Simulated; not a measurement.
**I_S in SrAl2S4 (Cccm), charge 0**

One charge state (0) of a substitutional impurity in SrAl2S4 (Cccm), run in a cell of 56 host atoms with 1 S taken out and 1 I put in.

Program: an electronic-structure code. Level of theory: plane-wave PAW DFT, PBEsol; relaxation and single points of a defect supercell. Results are calculated unless marked as measured.

**1. The starting structure**

The cell holds 56 atoms: 8 Sr, 16 Al, 31 S and 1 I. Cell: a = 14.695 Å, b = 11.978 Å, c = 11.937 Å, α = 75.8°, β = 52.2°, γ = 52.0°. It derives from SrAl2S4 (space group Cccm). Nearest the centre at fractional (0.324, 0.676, 0.591): I26 at 0.00 Å, Al13 at 2.25 Å, Al10 at 2.29 Å, Sr6 at 3.07 Å, Sr2 at 3.07 Å, S30 at 3.27 Å, S29 at 3.42 Å, S31 at 3.63 Å.

The host's dielectric constants go in as inputs: (5.15, 4.65, 4.64) for the electrons alone, (9.32, 8.46, 7.92) with the ions, from a response run on this crystal (DFPT, PBEsol) at that run's own cell.

The cell's shortest repeat is 11.8 Å.

The run is spin-polarised, with the moment locked to 1 μB.

**2. Relaxation, PBEsol**

Each atom starts 0.05 Å or so off its site in a random direction: a symmetric start keeps its symmetry, and would miss off-centre moves and Jahn–Teller distortions. Forces are taken at the zone centre alone. The electron count is odd, so at least one spin is unpaired; this run locks the moment at 1 μB.

q0_M1.relax_smeared/input.yaml

```yaml
crystal:
  lattice:
    - [0.0, 10.36681709, 10.41477452]
    - [5.91708563, 0.0, 10.41477452]
    - [5.91708563, 10.36681709, 0.0]
  atoms:
    - { symbol: Sr, position: [0.375, 0.875, 0.125] }
    - { symbol: Sr, position: [0.375, 0.875, 0.625] }
    - { symbol: Sr, position: [0.875, 0.375, 0.125] }
    - { symbol: Sr, position: [0.875, 0.375, 0.625] }
    - { symbol: Sr, position: [0.125, 0.625, 0.375] }
    - { symbol: Sr, position: [0.125, 0.625, 0.875] }
    - { symbol: Sr, position: [0.625, 0.125, 0.375] }
    - { symbol: Sr, position: [0.625, 0.125, 0.875] }
    - { symbol: Al, position: [0.11860939, 0.88139061, 0.11981368] }
    - { symbol: Al, position: [0.11860939, 0.88139061, 0.61981368] }
    - { symbol: Al, position: [0.61860939, 0.38139061, 0.11981368] }
    - { symbol: Al, position: [0.61860939, 0.38139061, 0.61981368] }
    - { symbol: Al, position: [0.38139061, 0.61860939, 0.38018632] }
    - { symbol: Al, position: [0.38139061, 0.61860939, 0.88018632] }
    - { symbol: Al, position: [0.88139061, 0.11860939, 0.38018632] }
    - { symbol: Al, position: [0.88139061, 0.11860939, 0.88018632] }
    - { symbol: Al, position: [0.36981368, 0.13018632, 0.36860939] }
    - { symbol: Al, position: [0.36981368, 0.13018632, 0.86860939] }
    - { symbol: Al, position: [0.86981368, 0.63018632, 0.36860939] }
    - { symbol: Al, position: [0.86981368, 0.63018632, 0.86860939] }
    - { symbol: Al, position: [0.13018632, 0.36981368, 0.13139061] }
    - { symbol: Al, position: [0.13018632, 0.36981368, 0.63139061] }
    - { symbol: Al, position: [0.63018632, 0.86981368, 0.13139061] }
    - { symbol: Al, position: [0.63018632, 0.86981368, 0.63139061] }
    - { symbol: S, position: [0.32363615, 0.67636385, 0.09106717] }
    - { symbol: I, position: [0.32363615, 0.67636385, 0.59106717] }
    - { symbol: S, position: [0.82363615, 0.17636385, 0.09106717] }
    - { symbol: S, position: [0.82363615, 0.17636385, 0.59106717] }
    - { symbol: S, position: [0.17636385, 0.82363615, 0.40893283] }
    - { symbol: S, position: [0.17636385, 0.82363615, 0.90893283] }
    - { symbol: S, position: [0.67636385, 0.32363615, 0.40893283] }
    - { symbol: S, position: [0.67636385, 0.32363615, 0.90893283] }
    - { symbol: S, position: [0.34106717, 0.15893283, 0.07363615] }
    - { symbol: S, position: [0.34106717, 0.15893283, 0.57363615] }
    - { symbol: S, position: [0.84106717, 0.65893283, 0.07363615] }
    - { symbol: S, position: [0.84106717, 0.65893283, 0.57363615] }
    - { symbol: S, position: [0.15893283, 0.34106717, 0.42636385] }
    - { symbol: S, position: [0.15893283, 0.34106717, 0.92636385] }
    - { symbol: S, position: [0.65893283, 0.84106717, 0.42636385] }
    - { symbol: S, position: [0.65893283, 0.84106717, 0.92636385] }
    - { symbol: S, position: [0.41743096, 0.91743096, 0.33256904] }
    - { symbol: S, position: [0.41743096, 0.91743096, 0.83256904] }
    - { symbol: S, position: [0.91743096, 0.41743096, 0.33256904] }
    - { symbol: S, position: [0.91743096, 0.41743096, 0.83256904] }
    - { symbol: S, position: [0.08256904, 0.08256904, 0.16743096] }
    - { symbol: S, position: [0.08256904, 0.08256904, 0.66743096] }
    - { symbol: S, position: [0.58256904, 0.58256904, 0.16743096] }
    - { symbol: S, position: [0.58256904, 0.58256904, 0.66743096] }
    - { symbol: S, position: [0.08256904, 0.58256904, 0.16743096] }
    - { symbol: S, position: [0.08256904, 0.58256904, 0.66743096] }
    - { symbol: S, position: [0.58256904, 0.08256904, 0.16743096] }
    - { symbol: S, position: [0.58256904, 0.08256904, 0.66743096] }
    - { symbol: S, position: [0.41743096, 0.41743096, 0.33256904] }
    - { symbol: S, position: [0.41743096, 0.41743096, 0.83256904] }
    - { symbol: S, position: [0.91743096, 0.91743096, 0.33256904] }
    - { symbol: S, position: [0.91743096, 0.91743096, 0.83256904] }
  host:
    repeats: [1, 1, 1]
    atoms:
      - { symbol: Sr, position: [0.375, 0.875, 0.125] }
      - { symbol: Sr, position: [0.375, 0.875, 0.625] }
      # ... 54 more atoms of the perfect host
basis:
  ecutwfc: 420
  xc_grid: 2
hamiltonian:
  xc: pbesol
kpoints:
  mp_grid: { grid: [1, 1, 1] }
magnetization:
  spin_polarized: true
  initial_magnetization: 1
  spin_locking: { lock_magnetization: hard }
scf:
  occupations: { method: fermi_dirac, width: 0.01 }
  max_iter: 80
output:
  forces: true
  charged_corrections:
    epsilon: [5.15, 4.65, 4.64]
    static_epsilon: [9.32, 8.46, 7.92]
    defect_position: [0.323636, 0.676364, 0.591067]
relax:
  f_tol: 0.01
  max_steps: 80
  random_displacement: { amplitude: 0.05, seed: 457 }
checkpoint:
  write: "../q0_M1.relax_smeared.run"
  compress: false
  write_wavefunctions: true
  write_every: 100000
```

The run is started by

```bash
dft run input.yaml --threads 4 --pin off --max-ram 7536MiB --backend cpu --events-out ev --progress --plain --runs-dir out
```

Numbers of over 12 decimals in the logs are rounded to 6 here.

Log:

```text
[... repeated set-up lines and file paths are left out, and long positions are rounded to six places ...]
Engine: dft, aarch64-unknown-linux-gnu
Pseudopotentials: kind: paw
Pseudopotential: Sr, paw, valence charge 10, recommended cutoff 420 eV (normal), Sr.paw
Pseudopotential: Al, paw, valence charge 3, recommended cutoff 420 eV (normal), Al.paw
Pseudopotential: S, paw, valence charge 6, recommended cutoff 420 eV (normal), S.paw
Pseudopotential: I, paw, valence charge 17, recommended cutoff 420 eV (normal), I.paw
Functional definition: PBEsol
  exchange = pbesol_x
  correlation = pbesol_c
Crystal: 56 atoms, lattice volume = 1277.713 Å³
Basis set: ecut = 420 eV, 24919 PW (Γ), exchange–correlation on 200×162×160 points (8 copies of the dense FFT grid, shifted against one another)
Bands: 222, of which v1, the nominal top of the filled ones, is band 166 counted from 1 (165 counted from 0)
Symmetry: 1 space group operations
k-points: 1
Non-local potential: Sr, projectors of the file, l = 0: 3, l = 1: 2, l = 2: 2
Non-local potential: Al, projectors of the file, l = 0: 2, l = 1: 2, l = 2: 1
Non-local potential: S, projectors of the file, l = 0: 2, l = 1: 2, l = 2: 2
Non-local potential: I, projectors of the file, l = 0: 2, l = 1: 2, l = 2: 2, l = 3: 2
PAW form: soft (Blöchl's): semilocal exchange-correlation on the pseudo side does not see the compensation charge
PAW frozen core: Sr, regenerated for the run's functional, and the local potential with it (the file was generated under x = pbe(κ = 0.804, μ = 0.219515), c = pbe(β = 0.066725))
PAW frozen core: Al, regenerated for the run's functional, and the local potential with it (the file was generated under x = pbe(κ = 0.804, μ = 0.219515), c = pbe(β = 0.066725))
PAW frozen core: S, regenerated for the run's functional, and the local potential with it (the file was generated under x = pbe(κ = 0.804, μ = 0.219515), c = pbe(β = 0.066725))
PAW frozen core: I, regenerated for the run's functional, and the local potential with it (the file was generated under x = pbe(κ = 0.804, μ = 0.219515), c = pbe(β = 0.066725))
PAW one-centre angular grid: Sr, 110 points (default); XC on 64 Gauss nodes
PAW one-centre angular grid: Al, 110 points (default); XC on 64 Gauss nodes
PAW one-centre angular grid: S, 110 points (default); XC on 64 Gauss nodes
PAW one-centre angular grid: I, 590 points (default); XC on 64 Gauss nodes
Initial density: superposition of atomic densities (chi_scale 0.1, normalization cell, long waves kept (reshape's long-wave potential 0.08 eV rms))
Starting moments: Σ|m| = 1 μB on 56 of 56 sites
Initial wavefunctions: pseudopotential atomic-orbital guess
Functional: x = pbesol(κ = 0.804, μ = 0.123457), c = pbesol(β = 0.046)
SCF iter   1: F=—  HF=-71286.104828 eV  |F-HF|=—  |Δ(HF+E_count)|=         —  Δρ=1.95e-2 (↑1.95e-2 ↓1.95e-2)  dr2=4.18e1  dr2_m=8.69e-3  M=1.000 μB ∫|m|=1.005 μB  β_m=0.30  ethr=3.10e-3  ⟨swp⟩=11.0  Hψ=2823  notcnv=0  defer=29
preconditioner: auto → Resta (q_TF=auto, 2.178 Å⁻¹)  ε∞=4.2  [insulator: Δε(μ)=0.380 eV  Ē_g=9.244 eV  σ=0.010 eV  W_gap=1.00  n_scr=196 (ndim 8)  ℏωp=16.7 eV  f_vac=0.000  D(μ)=0.00/eV (n_scr^D=0)  ε∞_Penn≈4.2]
spin=Collinear: Resta preconditioning applied to the charge; magnetization (m = ρ↑ − ρ↓) channel mixes plain (no charge-response kernel on spin).
SCF iter   2: F=—  HF=-71278.275138 eV  |F-HF|=—  |Δ(HF+E_count)|=    7.83e0  Δρ=1.38e-2 (↑1.37e-2 ↓1.38e-2)  dr2=2.02e1  dr2_m=3.75e-3  M=1.000 μB ∫|m|=1.011 μB  β_m=0.64  ethr=3.10e-3  ⟨swp⟩=4.0  Hψ=915  notcnv=0  defer=95
SCF iter   3: F=—  HF=-71270.855328 eV  |F-HF|=—  |Δ(HF+E_count)|=    7.42e0  Δρ=3.02e-3 (↑3.02e-3 ↓2.58e-3)  dr2=5.34e-1  dr2_m=1.17e-2  M=1.000 μB ∫|m|=1.075 μB  β_m=0.79  ethr=3.10e-3  ⟨swp⟩=7.0  Hψ=1413  notcnv=0  defer=101
SCF iter   4: F=—  HF=-71270.859899 eV  |F-HF|=—  |Δ(HF+E_count)|=   4.57e-3  Δρ=7.98e-4 (↑7.89e-4 ↓7.98e-4)  dr2=6.12e-2  dr2_m=2.42e-4  M=1.000 μB ∫|m|=1.079 μB  β_m=0.86  ethr=1.61e-4  ⟨swp⟩=7.5  Hψ=833  notcnv=0  defer=98
SCF iter   5: F=—  HF=-71270.876956 eV  |F-HF|=—  |Δ(HF+E_count)|=   1.71e-2  Δρ=3.35e-4 (↑3.35e-4 ↓2.65e-4)  dr2=1.43e-2  dr2_m=8.39e-5  M=1.000 μB ∫|m|=1.093 μB  β_m=0.93  ethr=1.85e-5  ⟨swp⟩=4.5  Hψ=797  notcnv=0  defer=98
SCF iter   6: F=—  HF=-71270.885488 eV  |F-HF|=—  |Δ(HF+E_count)|=   8.53e-3  Δρ=1.19e-4 (↑1.19e-4 ↓1.08e-4)  dr2=1.83e-3  dr2_m=7.95e-6  M=1.000 μB ∫|m|=1.095 μB  β_m=0.96  ethr=4.33e-6  ⟨swp⟩=5.0  Hψ=658  notcnv=0  defer=98
SCF iter   7: F=—  HF=-71270.889278 eV  |F-HF|=—  |Δ(HF+E_count)|=   3.79e-3  Δρ=6.45e-5 (↑6.45e-5 ↓3.98e-5)  dr2=3.89e-4  dr2_m=6.82e-6  M=1.000 μB ∫|m|=1.097 μB  β_m=0.98  ethr=5.52e-7  ⟨swp⟩=3.5  Hψ=798  notcnv=0  defer=98
SCF iter   8: F=—  HF=-71270.889736 eV  |F-HF|=—  |Δ(HF+E_count)|=   4.58e-4  Δρ=2.78e-5 (↑2.78e-5 ↓1.59e-5)  dr2=6.07e-5  dr2_m=1.32e-6  M=1.000 μB ∫|m|=1.098 μB  β_m=0.99  ethr=1.18e-7  ⟨swp⟩=2.5  Hψ=694  notcnv=0  defer=98
SCF iter   9: F=—  HF=-71270.889783 eV  |F-HF|=—  |Δ(HF+E_count)|=   4.68e-5  Δρ=1.45e-5 (↑1.45e-5 ↓6.31e-6)  dr2=1.44e-5  dr2_m=4.07e-7  M=1.000 μB ∫|m|=1.098 μB  β_m=1.00  ethr=1.83e-8  ⟨swp⟩=2.5  Hψ=681  notcnv=0  defer=98
SCF iter  10: F=—  HF=-71270.889797 eV  |F-HF|=—  |Δ(HF+E_count)|=   1.39e-5  Δρ=1.18e-5 (↑1.18e-5 ↓4.31e-6)  dr2=1.12e-5  dr2_m=2.97e-7  M=1.000 μB ∫|m|=1.098 μB  β_m=1.00  ethr=4.35e-9  ⟨swp⟩=3.5  Hψ=672  notcnv=0  defer=98
SCF iter  11: F=—  HF=-71270.889806 eV  |F-HF|=—  |Δ(HF+E_count)|=   9.05e-6  Δρ=6.11e-6 (↑6.11e-6 ↓4.06e-6)  dr2=2.95e-6  dr2_m=5.20e-8  M=1.000 μB ∫|m|=1.098 μB  β_m=1.00  ethr=3.39e-9  ⟨swp⟩=3.5  Hψ=810  notcnv=0  defer=98
SCF iter  12: F=-71270.889808 eV  HF=-71270.889808 eV  |F-HF|=8.31e-8  |Δ(HF+E_count)|=   2.15e-6  Δρ=1.94e-6 (↑1.94e-6 ↓1.49e-6)  dr2=3.88e-7  dr2_m=4.40e-9  M=1.000 μB ∫|m|=1.098 μB  ethr=7.55e-10  ⟨swp⟩=6.0  Hψ=1441  notcnv=0
SCF 1 converged in 12 iterations: F = -71270.889808 eV  dr2 = 3.88e-7
  greatest PAW one-centre occupation: 1.000 electrons in one spin orbital (limit 2), on the I atom at site 25 (counted from 0), in its partial waves of l = 2
relax step   1: F+E_penalty+E_count = -71270.88980805 eV  Δ(F+E_penalty+E_count) = +0.000e0 eV  max|allowed force component| = 6.457e0 eV/Å  Δτ_max = 0.0000 Å  (12 SCF iters, dr2 threshold 2.50e-6 eV, accepted)
[... the SCF cycles and remarks between the steps are left out from here to the last step ...]
relax step   2: F+E_penalty+E_count = -71273.07371086 eV  Δ(F+E_penalty+E_count) = -2.184e0 eV  max|allowed force component| = 1.198e0 eV/Å  Δτ_max = 0.1950 Å  (6 SCF iters, dr2 threshold 1.00e-4 eV, accepted)
relax step   3: F+E_penalty+E_count = -71273.40831144 eV  Δ(F+E_penalty+E_count) = -3.346e-1 eV  max|allowed force component| = 1.603e-1 eV/Å  Δτ_max = 0.1448 Å  (6 SCF iters, dr2 threshold 8.97e-5 eV, accepted)
relax step   4: F+E_penalty+E_count = -71273.43077940 eV  Δ(F+E_penalty+E_count) = -2.247e-2 eV  max|allowed force component| = 2.757e-1 eV/Å  Δτ_max = 0.1495 Å  (7 SCF iters, dr2 threshold 1.61e-6 eV, accepted)
relax step   5: F+E_penalty+E_count = -71273.51413584 eV  Δ(F+E_penalty+E_count) = -8.336e-2 eV  max|allowed force component| = 2.081e-1 eV/Å  Δτ_max = 0.2000 Å  (7 SCF iters, dr2 threshold 4.75e-6 eV, accepted)
relax step   6: F+E_penalty+E_count = -71273.53794329 eV  Δ(F+E_penalty+E_count) = -2.381e-2 eV  max|allowed force component| = 1.055e-1 eV/Å  Δτ_max = 0.0985 Å  (5 SCF iters, dr2 threshold 2.47e-5 eV, accepted)
relax step   7: F+E_penalty+E_count = -71273.54825688 eV  Δ(F+E_penalty+E_count) = -1.031e-2 eV  max|allowed force component| = 1.024e-1 eV/Å  Δτ_max = 0.0726 Å  (6 SCF iters, dr2 threshold 2.86e-6 eV, accepted)
relax step   8: F+E_penalty+E_count = -71273.54799732 eV  Δ(F+E_penalty+E_count) = +2.596e-4 eV  max|allowed force component| = 2.018e-1 eV/Å  Δτ_max = 0.1814 Å  (7 SCF iters, dr2 threshold 2.70e-6 eV, rejected (line search))
relax step   9: F+E_penalty+E_count = -71273.56228406 eV  Δ(F+E_penalty+E_count) = -1.403e-2 eV  max|allowed force component| = 5.328e-2 eV/Å  Δτ_max = 0.0894 Å  (8 SCF iters, accepted)
relax step  10: F+E_penalty+E_count = -71273.57176153 eV  Δ(F+E_penalty+E_count) = -9.477e-3 eV  max|allowed force component| = 8.907e-2 eV/Å  Δτ_max = 0.0990 Å  (7 SCF iters, dr2 threshold 7.68e-7 eV, accepted)
relax step  11: F+E_penalty+E_count = -71273.57644674 eV  Δ(F+E_penalty+E_count) = -4.685e-3 eV  max|allowed force component| = 1.107e-1 eV/Å  Δτ_max = 0.0719 Å  (7 SCF iters, dr2 threshold 2.15e-6 eV, accepted)
relax step  12: F+E_penalty+E_count = -71273.58189980 eV  Δ(F+E_penalty+E_count) = -5.453e-3 eV  max|allowed force component| = 9.485e-2 eV/Å  Δτ_max = 0.0421 Å  (5 SCF iters, dr2 threshold 1.23e-5 eV, accepted)
relax step  13: F+E_penalty+E_count = -71273.57904264 eV  Δ(F+E_penalty+E_count) = +2.857e-3 eV  max|allowed force component| = 1.700e-1 eV/Å  Δτ_max = 0.0834 Å  (5 SCF iters, dr2 threshold 6.60e-6 eV, rejected (line search))
relax step  14: F+E_penalty+E_count = -71273.58370190 eV  Δ(F+E_penalty+E_count) = -1.802e-3 eV  max|allowed force component| = 3.050e-2 eV/Å  Δτ_max = 0.0332 Å  (7 SCF iters, accepted)
relax step  15: F+E_penalty+E_count = -71273.58392801 eV  Δ(F+E_penalty+E_count) = -2.261e-4 eV  max|allowed force component| = 1.811e-2 eV/Å  Δτ_max = 0.0134 Å  (6 SCF iters, accepted)
SCF iter   1: F=—  HF=-71273.582906 eV  |F-HF|=—  |Δ(HF+E_count)|=         —  Δρ=6.37e-5 (↑6.37e-5 ↓6.37e-5)  dr2=2.95e-4  dr2_m=1.15e-6  M=1.000 μB ∫|m|=1.074 μB  β_m=0.30  ethr=8.87e-7  ⟨swp⟩=6.0  Hψ=1057  notcnv=0  defer=103
SCF iter   2: F=—  HF=-71273.582884 eV  |F-HF|=—  |Δ(HF+E_count)|=   2.16e-5  Δρ=4.43e-5 (↑4.41e-5 ↓4.43e-5)  dr2=1.27e-4  dr2_m=6.70e-7  M=1.000 μB ∫|m|=1.074 μB  β_m=0.59  ethr=8.90e-8  ⟨swp⟩=2.0  Hψ=664  notcnv=0  defer=103
SCF iter   3: F=—  HF=-71273.582872 eV  |F-HF|=—  |Δ(HF+E_count)|=   1.20e-5  Δρ=9.14e-6 (↑9.14e-6 ↓8.89e-6)  dr2=3.08e-6  dr2_m=5.44e-8  M=1.000 μB ∫|m|=1.074 μB  β_m=0.68  ethr=3.84e-8  ⟨swp⟩=2.5  Hψ=673  notcnv=0  defer=103
SCF iter   4: F=—  HF=-71273.584022 eV  |F-HF|=—  |Δ(HF+E_count)|=   1.15e-3  Δρ=2.36e-6 (↑2.36e-6 ↓2.21e-6)  dr2=2.68e-7  dr2_m=5.65e-9  M=1.000 μB ∫|m|=1.074 μB  β_m=0.75  ethr=9.30e-10  ⟨swp⟩=2.5  Hψ=673  notcnv=0  defer=103
SCF iter   5: F=-71273.584022 eV  HF=-71273.584022 eV  |F-HF|=9.23e-9  |Δ(HF+E_count)|=   7.79e-8  Δρ=6.01e-7 (↑6.01e-7 ↓5.59e-7)  dr2=1.81e-8  dr2_m=2.43e-10  M=1.000 μB ∫|m|=1.074 μB  ethr=3.02e-11  ⟨swp⟩=4.5  Hψ=1426  notcnv=0
SCF 16 converged in 5 iterations: F = -71273.584022 eV  dr2 = 1.81e-8
relax step  16: F+E_penalty+E_count = -71273.58402159 eV  Δ(F+E_penalty+E_count) = -9.358e-5 eV  max|allowed force component| = 7.138e-3 eV/Å  Δτ_max = 0.0053 Å  (5 SCF iters, accepted)
NSCF: frozen V_eff on 1 k-points
the band table was solved once a step of the walk had ended and its energy, with any forces and stress, was formed, with the checks that follow a solve (2188 applications of the Hamiltonian). They found nothing against the state; [...]
SCF converged after 5 iterations
Magnetization: 1.0000 μB (166.0000 up, 165.0000 down)
Absolute magnetization: 1.0741 μB (∫|ρ↑−ρ↓|, with the PAW one-centre terms)
Spin contamination: 0.0023 ħ² per cell (⟨S²⟩ above its minimum at these occupations)
Per-site moments (μB) at R_I (Å): [(0.00200918, 1.252757), (0.023944, 1.260546), (0.00102116, 1.251040), [... 53 left out ...]
Free energy (F): -71273.584022 eV
Harris-Foulkes:  -71273.584022 eV  (|F-HF|=9.23e-9)
Internal energy: -71273.584022 eV  (E = F + TS)
E sigma→0 (E₀):  -71273.584022 eV
Fermi energy:    7.866961 (↑ 8.000345, ↓ 6.407749) eV
--- Per-component energies (eV) ---
  E_band       = -1314.529961
  E_kinetic    = 5873.432297
  E_local      = -12497.081287  (includes V_loc(G=0)·N_el)
  E_nonlocal   = 2586.452773
  E_hartree    = 4157.497364
  E_xc         = -5135.293740
  E_vxc        = -4627.726393  (∫ρ·V_xc dr)
  E_paw        = -51280.221840  (= ΣΔE_a)
  E_vpaw       = -964.601041  (= ΣTr[D̂ρ^β])
  E_aug_tail   = 0.000021  (compensation charges beyond the density's cutoff)
  E_ewald      = -14982.083184
  E_core_change = 3.713574  (= ΣΔE_core)
  E_smearing   = -0.000000  (= −TS)
  E_closure    = -0.000000  (closes the sum)
  Σ components = -71273.584022   (vs F -71273.584022, Δ=0.00e0)
--- Forces (eV/Å), atoms counted from 1 ---
  atom   1  Sr    -0.00155749    -0.00179177    -0.00027051
  atom   2  Sr     0.00224134     0.00221432     0.00166888
  [... 3 atoms left out ...]
  atom   6  Sr     0.00405975     0.00330995    -0.00403292
  [... 3 atoms left out ...]
  atom  10  Al     0.00630451    -0.00713910     0.00175701
  [... 1 atom left out ...]
  atom  12  Al    -0.00172350     0.00323877     0.00004136
  atom  13  Al    -0.00635089    -0.00672765     0.00122690
  [... 12 atoms left out ...]
  atom  26  I     -0.00140133     0.00380416     0.00056057
  [... 2 atoms left out ...]
  atom  29  S      0.00096629     0.00075984    -0.00075892
  atom  30  S     -0.00229791    -0.00037213    -0.00104656
  atom  31  S      0.00283882     0.00009886     0.00097302
  [... 14 atoms left out ...]
  atom  46  S     -0.00191616     0.00019490    -0.00031773
  [... 10 atoms left out ...]
  max |Σ_I F_I| component: 5.73e-5 eV/Å
--- Band table (eV) ---
  k-point 0 ↑: bands = ["-39.4951", "-39.4742", "-39.4559", "-39.3952", [... 214 left out ...] "10.8212", "10.8506", "10.9029", "10.9229"]
  k-point 0 ↓: bands = ["-39.4828", "-39.4579", "-39.4468", "-39.3793", [... 214 left out ...] "10.8362", "10.8604", "10.9141", "10.9452"]
--- Relaxed structure (16 steps of the walk, 14 accepted, 0 SCFs on fresh bases) ---
  F+E_penalty+E_count = -71273.58402159 eV   max|allowed force component| = 7.138e-3 eV/Å
  atoms:
    - { symbol: Sr, position: [0.374852, 0.877014, 0.122162] }
    - { symbol: Sr, position: [0.364687, 0.884797, 0.629221] }
    [... 3 atoms left out ...]
    - { symbol: Sr, position: [0.102816, 0.635492, 0.899239] }
    [... 3 atoms left out ...]
    - { symbol: Al, position: [0.124486, 0.903548, 0.613349] }
    [... 1 atom left out ...]
    - { symbol: Al, position: [0.624760, 0.373519, 0.619013] }
    - { symbol: Al, position: [0.377986, 0.619246, 0.358766] }
    [... 12 atoms left out ...]
    - { symbol: I, position: [0.366542, 0.606012, 0.585146] }
    [... 2 atoms left out ...]
    - { symbol: S, position: [0.172010, 0.830851, 0.410604] }
    - { symbol: S, position: [0.180863, 0.817315, 0.906743] }
    - { symbol: S, position: [0.693769, 0.307966, 0.402740] }
    [... 14 atoms left out ...]
    - { symbol: S, position: [0.068349, 0.114193, 0.676746] }
    [... 10 atoms left out ...]
```

Wall time 3.7 min (4 threads of Arm Neoverse V1, shared host); peak memory 2 GiB.

Relaxation path:

```csv
step,energy less that of the first step (eV),largest force component (eV/Å)
1,0.0000,6.4575
2,-2.1839,1.1981
3,-2.5185,0.1603
4,-2.5410,0.2757
5,-2.6243,0.2081
6,-2.6481,0.1055
7,-2.6584,0.1024
8,-2.6582,0.2018
9,-2.6725,0.0533
10,-2.6820,0.0891
11,-2.6866,0.1107
12,-2.6921,0.0948
13,-2.6892,0.1701
14,-2.6939,0.0305
15,-2.6941,0.0181
16,-2.6942,0.0071
```

Relaxation steps 8, 13 were tried and not accepted.

The atoms that moved most (Å, from the sites as typed, ahead of the random displacement, the mean shift of all atoms taken out):

```csv
atom,dx,dy,dz,length
I26,-0.454,0.382,-0.287,0.659
Al10,0.090,-0.008,0.291,0.305
S46,0.240,-0.052,0.181,0.305
Al13,-0.126,-0.259,-0.030,0.289
Sr6,0.203,0.020,-0.122,0.238
S31,-0.132,0.115,0.017,0.176
S53,-0.080,-0.138,-0.036,0.163
S56,-0.039,0.008,0.136,0.142
```

The largest force component ends at 0.0071 eV/Å, within the tolerance of 0.01 eV/Å. The energy fell by 2.69 eV, counted from the randomly displaced start.

Neighbours of I26 at the end:

```csv
atom,distance (Å)
Al13,2.573
Al10,2.994
Sr6,3.218
S31,3.229
Al12,3.259
S30,3.464
Sr2,3.487
S54,3.503
```

(Continued in part 2 of 2.)

[Logs are printed without paths, hosts, clocks, repeated set-up lines and the standing remarks that a program may print on its own settings, such as how far it seeks lower states.]

[Hosts, paths, dates, database ids (printed as entryN), source tags and the programs' standing remarks are cut or masked in the printed files.]

[A defect's name tells the site on which it was built; relaxed atoms can leave that site.]

[For some hosts the program warned that the k-mesh of the response run may be too coarse for force constants and the static dielectric constant; such warnings are not shown here.]
